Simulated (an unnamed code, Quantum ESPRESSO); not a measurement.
**SmP (Fm-3m): faulty phonon inputs**

Aim: a sound run on SmP (Fm-3m), then inputs with one fault each.

Program: Quantum ESPRESSO 7.5. Level of theory: DFT PBEsol, scalar-relativistic, plane waves, PseudoDojo norm-conserving, 4f in core pseudopotentials. Results are calculated unless marked as measured.

## (1) The structure

The structure is cubic, space group Fm-3m (No. 225). The conventional cell has a = 5.712 Å, b = 5.712 Å, c = 5.712 Å, α = 90.00°, β = 90.00°, γ = 90.00°. Nearest to Sm lie 6 P at 2.86 Å. P has 6 Sm at 2.86 Å nearest. Farther neighbours are not listed.

## (2) Self-consistent run for the response

Perturbation theory inherits every error of the wavefunctions, so the threshold is set near the limit of the arithmetic. Occupations are smeared.

Contents of scf.in:

```
 &control
    calculation='scf',
    prefix='x',
    outdir='./tmp',
    pseudo_dir='./pseudo',
    tprnfor=.true.,
    tstress=.true.,
 /
 &system
    ibrav=0,
    nat=2,
    ntyp=2,
    ecutwfc=42.0,
    input_dft='pbesol',
    occupations='smearing',
    smearing='mv',
    degauss=0.02,
 /
 &electrons
    conv_thr=1.0d-12,
    mixing_beta=0.7,
    electron_maxstep=100,
 /
ATOMIC_SPECIES
 Sm    150.3600  Sm.upf
 P      30.9738  P.upf
CELL_PARAMETERS angstrom
    -2.856229434    0.000000000    2.856229434
     0.000000000    2.856229434    2.856229434
    -2.856229434    2.856229434    0.000000000
ATOMIC_POSITIONS crystal
 Sm     0.000000000   0.000000000   0.000000000
 P      0.500000000   0.500000000   0.500000000
K_POINTS automatic
 12 12 12 0 0 0
```

The run is started by

```console
OMP_NUM_THREADS=1 mpirun -n 4 pw.x -nk 4 -in scf.in > scf.out
```

The log of the run:

```text
[banners, grids, parts of the stress and lines that vanish by symmetry left out]
Program PWSCF v.7.5
     IMPORTANT: XC functional enforced from input :
     Exchange-correlation= PBESOL
                           (   1   4  10   8   0   0   0)
[...]
kinetic-energy cutoff     =      42.0000  Ry
     charge density cutoff     =     168.0000  Ry
     scf convergence threshold =      1.0E-12
[...]
Exchange-correlation= PBESOL
                           (   1   4  10   8   0   0   0)
[...]
48 Sym. Ops., with inversion, found
[...]
number of k points=    72  Marzari-Vanderbilt smearing, width (Ry)=  0.0200
[...]
End of self-consistent calculation
[...]
the Fermi energy is     9.9387 ev
!    total energy              =     -94.04097165 Ry
[...]
convergence has been achieved in  13 iterations
[...]
atom    1 type  1   force =    -0.00000000   -0.00000000    0.00000000
     atom    2 type  2   force =     0.00000000   -0.00000000    0.00000000
     Total force =     0.000000     Total SCF correction =     0.000000
[...]
total   stress  (Ry/bohr**3)                   (kbar)     P=       -0.96
[...]
XML data file, charge density, pseudopotentials, collected wavefunctions

   JOB DONE.
```

Elapsed: 5.2 s, on 4 MPI ranks of Arm Neoverse V2, shared host; 20 s of CPU time.

Read from the output:

```yaml
volume_per_atom: 23.30 Å³
pressure: -0.09600 GPa
gap_on_the_k_mesh: 0 eV
```

The cell stands at -0.096 GPa, close enough for phonons.

## (3) Linear response on the mesh

Linear response treats each wavevector in the unit cell, with no supercell; the 4×4×4 mesh fixes the range of the force constants to be had. The change of the potential is kept for the electron-phonon matrix elements.

Contents of ph.in:

```
phonons
 &inputph
    prefix='x',
    outdir='./tmp',
    fildyn='x.dyn',
    tr2_ph=1.0d-18,
    alpha_mix(1)=0.4,
    nmix_ph=8,
    ldisp=.true.,
    nq1=4,
    nq2=4,
    nq3=4,
    electron_phonon='interpolated',
    fildvscf='dvscf',
    el_ph_sigma=0.005,
    el_ph_nsigma=10,
 /
```

The run is started by

```console
OMP_NUM_THREADS=1 mpirun -n 4 ph.x -nk 4 -in ph.in > ph.out
```

The log of the run:

```text
[banners, grids, parts of the stress and lines that vanish by symmetry left out]
[banner, memory and clock lines left out]
Program PHONON v.7.5

[...]
Exchange-correlation= PBESOL
                           (   1   4  10   8   0   0   0)
[...]
(   8 q-points):
[...]
kinetic-energy cut-off    =      42.0000  Ry
     charge density cut-off    =     168.0000  Ry
     convergence threshold     =      1.0E-18
[...]
Exchange-correlation= PBESOL
                           (   1   4  10   8   0   0   0)
[...]
q = (   0.0000000   0.0000000   0.0000000 )
     49 Sym.Ops. (with q -> -q+G )
     G cutoff =  247.9496  (  11575 G-vectors)     FFT grid: ( 32, 32, 32)
     number of k points=    72  Marzari-Vanderbilt smearing, width (Ry)=  0.0200
[...]
Mode symmetry, O_h (m-3m)  point group:
[...]
Representation #   1 modes #   1   2   3
[...]
End of self-consistent calculation
     Convergence has been achieved
     Representation #   2 modes #   4   5   6
[...]
End of self-consistent calculation
     Convergence has been achieved
[...]
q = (    0.000000000   0.000000000   0.000000000 )
[...]
freq (    1) =      -0.178316 [THz] =      -5.947979 [cm-1]
     freq (    2) =      -0.178316 [THz] =      -5.947979 [cm-1]
     freq (    3) =      -0.178316 [THz] =      -5.947979 [cm-1]
     freq (    4) =       6.811333 [THz] =     227.201603 [cm-1]
     freq (    5) =       6.811333 [THz] =     227.201603 [cm-1]
     freq (    6) =       6.811333 [THz] =     227.201603 [cm-1]
[...]
Mode symmetry, O_h (m-3m)  point group:
     freq (   1-   3) =         -5.9  [cm-1]   --> T_1u G_15  G_4- I
     freq (   4-   6) =        227.2  [cm-1]   --> T_1u G_15  G_4- I
[...]
lambda(    1)=  0.0000   gamma=    0.01 GHz
     lambda(    2)=  0.0000   gamma=    0.02 GHz
     lambda(    3)=  0.0000   gamma=    0.02 GHz
     lambda(    4)=  0.1099   gamma=    8.89 GHz
     lambda(    5)=  0.1152   gamma=    9.32 GHz
     lambda(    6)=  0.1152   gamma=    9.32 GHz
[...]
Mode symmetry, C_3v (3m)   point group:
[...]
Representation #   1 mode #   1
[...]
End of self-consistent calculation
     Convergence has been achieved
     Representation #   2 mode #   2
[...]
End of self-consistent calculation
     Convergence has been achieved
     Representation #   3 modes #   3   4
[...]
Convergence has been achieved
     Representation #   4 modes #   5   6
[...]
Convergence has been achieved
[...]
q = (   -0.176776695   0.176776695  -0.176776695 )
[...]
freq (    1) =       2.336832 [THz] =      77.948324 [cm-1]
     freq (    2) =       2.336832 [THz] =      77.948324 [cm-1]
     freq (    3) =       3.350280 [THz] =     111.753300 [cm-1]
     freq (    4) =       7.309341 [THz] =     243.813356 [cm-1]
     freq (    5) =       7.309341 [THz] =     243.813356 [cm-1]
     freq (    6) =       8.870192 [THz] =     295.877761 [cm-1]
[...]
Mode symmetry, C_3v (3m)   point group:
     freq (   1-   2) =         77.9  [cm-1]   --> E    L_3
     freq (   3-   3) =        111.8  [cm-1]   --> A_1  L_1
     freq (   4-   5) =        243.8  [cm-1]   --> E    L_3
     freq (   6-   6) =        295.9  [cm-1]   --> A_1  L_1
[...]
lambda(    1)=  0.0005   gamma=    0.00 GHz
     lambda(    2)=  0.0005   gamma=    0.00 GHz
     lambda(    3)=  0.0021   gamma=    0.04 GHz
     lambda(    4)=  0.0017   gamma=    0.16 GHz
     lambda(    5)=  0.0017   gamma=    0.16 GHz
     lambda(    6)=  0.0061   gamma=    0.83 GHz
[...]
Mode symmetry, D_3d (-3m)  point group:
[...]
Representation #   1 mode #   1
[...]
Convergence has been achieved
     Representation #   2 modes #   2   3
[...]
Convergence has been achieved
     Representation #   3 mode #   4
[...]
Convergence has been achieved
     Representation #   4 modes #   5   6
[...]
Convergence has been achieved
[...]
q = (    0.353553391  -0.353553391   0.353553391 )
[...]
freq (    1) =       3.269360 [THz] =     109.054097 [cm-1]
     freq (    2) =       3.269360 [THz] =     109.054097 [cm-1]
[...]
Mode symmetry, D_3d (-3m)  point group:
     freq (   1-   2) =        109.1  [cm-1]   --> E_u  L_3'
     freq (   3-   3) =        168.4  [cm-1]   --> A_2u L_2'
     freq (   4-   5) =        252.8  [cm-1]   --> E_g  L_3
     freq (   6-   6) =        302.8  [cm-1]   --> A_1g L_1
[...]
lambda(    1)=  0.0000   gamma=    0.00 GHz
     lambda(    2)=  0.0000   gamma=    0.00 GHz
[...]
Mode symmetry, C_4v (4mm)  point group:
[...]
Convergence has been achieved
[...]
Convergence has been achieved
[...]
Convergence has been achieved
[...]
Convergence has been achieved
[...]
q = (    0.000000000   0.353553391   0.000000000 )
[...]
Mode symmetry, C_4v (4mm)  point group:
     freq (   1-   2) =         64.6  [cm-1]   --> E    G_5 D_5
     freq (   3-   3) =        125.0  [cm-1]   --> A_1  G_1 D_1
     freq (   4-   5) =        239.8  [cm-1]   --> E    G_5 D_5
     freq (   6-   6) =        282.2  [cm-1]   --> A_1  G_1 D_1
[...]
Mode symmetry, C_s (m)     point group:
[...]
q = (    0.530330086  -0.176776695   0.530330086 )
[...]
Mode symmetry, C_s (m)     point group:
     freq (   1-   1) =        104.5  [cm-1]   --> A''
     freq (   2-   2) =        113.8  [cm-1]   --> A'
     freq (   3-   3) =        140.1  [cm-1]   --> A'
     freq (   4-   4) =        245.7  [cm-1]   --> A''
     freq (   5-   5) =        261.5  [cm-1]   --> A'
     freq (   6-   6) =        285.3  [cm-1]   --> A'
[...]
Mode symmetry, C_2v (mm2)  point group:
[...]
q = (    0.353553391   0.000000000   0.353553391 )
[...]
Mode symmetry, C_2v (mm2)  point group:
     freq (   1-   1) =         89.6  [cm-1]   --> B_2  D_4  S_4
     freq (   2-   2) =        109.6  [cm-1]   --> B_1  D_3  S_3
     freq (   3-   3) =        149.3  [cm-1]   --> A_1  D_1  S_1
     freq (   4-   4) =        255.2  [cm-1]   --> B_1  D_3  S_3
     freq (   5-   5) =        257.5  [cm-1]   --> B_2  D_4  S_4
     freq (   6-   6) =        293.3  [cm-1]   --> A_1  D_1  S_1
[...]
Mode symmetry, D_4h(4/mmm) point group:
[...]
Convergence has been achieved
[...]
Convergence has been achieved
[...]
Convergence has been achieved
[...]
Convergence has been achieved
[...]
q = (    0.000000000  -0.707106781   0.000000000 )
[...]
freq (    5) =       6.969878 [THz] =     232.490109 [cm-1]
     freq (    6) =       8.040980 [THz] =     268.218220 [cm-1]
[...]
Mode symmetry, D_4h(4/mmm) point group:
     freq (   1-   2) =         95.8  [cm-1]   --> E_u  X_5' M_5'
     freq (   3-   3) =        124.1  [cm-1]   --> A_2u X_4' M_4'
     freq (   4-   5) =        232.5  [cm-1]   --> E_u  X_5' M_5'
     freq (   6-   6) =        268.2  [cm-1]   --> A_2u X_4' M_4'
[...]
lambda(    5)=  0.4142   gamma=   35.08 GHz
     lambda(    6)=  0.0426   gamma=    4.80 GHz
[...]
Mode symmetry, D_2d (-42m) point group:
[...]
Representation #   1 mode #   1
[...]
Convergence has been achieved
     Representation #   2 mode #   2
[...]
Convergence has been achieved
     Representation #   3 modes #   3   4
[...]
End of self-consistent calculation
     Convergence has been achieved
     Representation #   4 modes #   5   6
[...]
End of self-consistent calculation
     Convergence has been achieved
[...]
q = (   -0.353553391  -0.707106781   0.000000000 )
[...]
freq (    1) =       3.335773 [THz] =     111.269404 [cm-1]
     freq (    2) =       3.335773 [THz] =     111.269404 [cm-1]
     freq (    3) =       4.067620 [THz] =     135.681206 [cm-1]
     freq (    4) =       7.813573 [THz] =     260.632756 [cm-1]
     freq (    5) =       7.813573 [THz] =     260.632756 [cm-1]
     freq (    6) =       8.279109 [THz] =     276.161357 [cm-1]
[...]
Mode symmetry, D_2d (-42m) point group:
     freq (   1-   2) =        111.3  [cm-1]   --> E    X_5  W_3
     freq (   3-   3) =        135.7  [cm-1]   --> B_2  X_3  W_2
     freq (   4-   5) =        260.6  [cm-1]   --> E    X_5  W_3
     freq (   6-   6) =        276.2  [cm-1]   --> A_1  X_1  W_1
[...]
lambda(    1)=  0.0145   gamma=    0.28 GHz
     lambda(    2)=  0.0146   gamma=    0.28 GHz
     lambda(    3)=  0.0039   gamma=    0.11 GHz
     lambda(    4)=  0.0231   gamma=    2.45 GHz
     lambda(    5)=  0.0231   gamma=    2.45 GHz
     lambda(    6)=  0.0124   gamma=    1.49 GHz
[...]
5  -0.707106781  -0.353553391   0.000000000
          6  -0.000000000  -0.353553391  -0.707106781


[key lines of the parts left out:]
the Fermi energy is     9.9387 ev
```

It took 33 min on 4 MPI ranks; 2.2 h of CPU time.

Read from the output:

```yaml
largest_acoustic_frequency_at_the_zone_centre_before_the_sum_rule: -5.95 cm⁻¹
highest_optical_zone_centre_mode_no_lo_to_term: 227.2 cm⁻¹
lowest_optical_zone_centre_mode: 227.2 cm⁻¹
lowest_mode_on_the_q_mesh_acoustic_ones_at_the_zone_centre_apart: 64.58 cm⁻¹
```

Frequencies (cm⁻¹) at each irreducible wavevector; negative means imaginary. Frequencies by wavevector:

```
  q (fractions)  star  mode 1  mode 2  mode 3  mode 4  mode 5  mode 6
          0 0 0     1   -5.95   -5.95   -5.95   227.2   227.2   227.2
       0 0 0.25     8   77.95   77.95   111.8   243.8   243.8   295.9
       0 0 -0.5     4     109     109   168.4   252.8   252.8   302.8
    0 0.25 0.25     6   64.58   64.58     125   239.8   239.8   282.2
    0 0.25 -0.5    24   104.5   113.8   140.1   245.7   261.5   285.3
   0 0.25 -0.25    12   89.63   109.6   149.3   255.2   257.5   293.3
    0 -0.5 -0.5     3    95.8    95.8   124.1   232.5   232.5   268.2
0.25 -0.5 -0.25     6   111.3   111.3   135.7   260.6   260.6   276.2
```

Couplings of single modes at a Gaussian broadening of 0.02 Ry, as ph.x prints them; it sets λ to zero for modes under 20 cm⁻¹. Mode couplings, the first 40 of 42 rows:

```
  q (fractions)  mode  frequency (cm⁻¹)        λ  linewidth γ (GHz)
       0 0 0.25     1             77.95  5.00e-4                  0
       0 0 0.25     2             77.95  5.00e-4                  0
       0 0 0.25     3             111.8   0.0021               0.04
       0 0 0.25     4             243.8   0.0017               0.16
       0 0 0.25     5             243.8   0.0017               0.16
       0 0 0.25     6             295.9   0.0061               0.83
       0 0 -0.5     1               109        0                  0
       0 0 -0.5     2               109        0                  0
       0 0 -0.5     3             168.4        0                  0
       0 0 -0.5     4             252.8        0                  0
       0 0 -0.5     5             252.8        0                  0
       0 0 -0.5     6             302.8        0                  0
    0 0.25 0.25     1             64.58     0.02               0.13
    0 0.25 0.25     2             64.58   0.0185               0.12
    0 0.25 0.25     3               125   0.0415               1.02
    0 0.25 0.25     4             239.8   0.2147              19.35
    0 0.25 0.25     5             239.8   0.1935              17.44
    0 0.25 0.25     6             282.2   0.0422               5.26
    0 0.25 -0.5     1             104.5   0.0013               0.02
    0 0.25 -0.5     2             113.8  7.00e-4               0.01
    0 0.25 -0.5     3             140.1  4.00e-4               0.01
    0 0.25 -0.5     4             245.7   0.0067               0.64
    0 0.25 -0.5     5             261.5   0.0013               0.14
    0 0.25 -0.5     6             285.3    0.001               0.13
   0 0.25 -0.25     1             89.63  3.00e-4                  0
   0 0.25 -0.25     2             109.6  1.00e-4                  0
   0 0.25 -0.25     3             149.3   0.0025               0.09
   0 0.25 -0.25     4             255.2   0.0032               0.33
   0 0.25 -0.25     5             257.5  1.00e-4               0.01
   0 0.25 -0.25     6             293.3   0.0022                0.3
    0 -0.5 -0.5     1              95.8   0.0488                0.7
    0 -0.5 -0.5     2              95.8   0.0469               0.67
    0 -0.5 -0.5     3             124.1   0.0401               0.97
    0 -0.5 -0.5     4             232.5   0.4085              34.59
    0 -0.5 -0.5     5             232.5   0.4142              35.08
    0 -0.5 -0.5     6             268.2   0.0426                4.8
0.25 -0.5 -0.25     1             111.3   0.0145               0.28
0.25 -0.5 -0.25     2             111.3   0.0146               0.28
0.25 -0.5 -0.25     3             135.7   0.0039               0.11
0.25 -0.5 -0.25     4             260.6   0.0231               2.45
```

(Part 1 of 2 ends here.)

[Host names and launcher messages were left out of these logs when they were recorded.]

[Logs are printed without paths, hosts, clocks, repeated set-up lines and the standing remarks that a program may print on its own settings, such as how far it seeks lower states.]

[Hosts, paths, dates, database ids (printed as entryN), source tags and the programs' standing remarks are cut or masked in the printed files.]
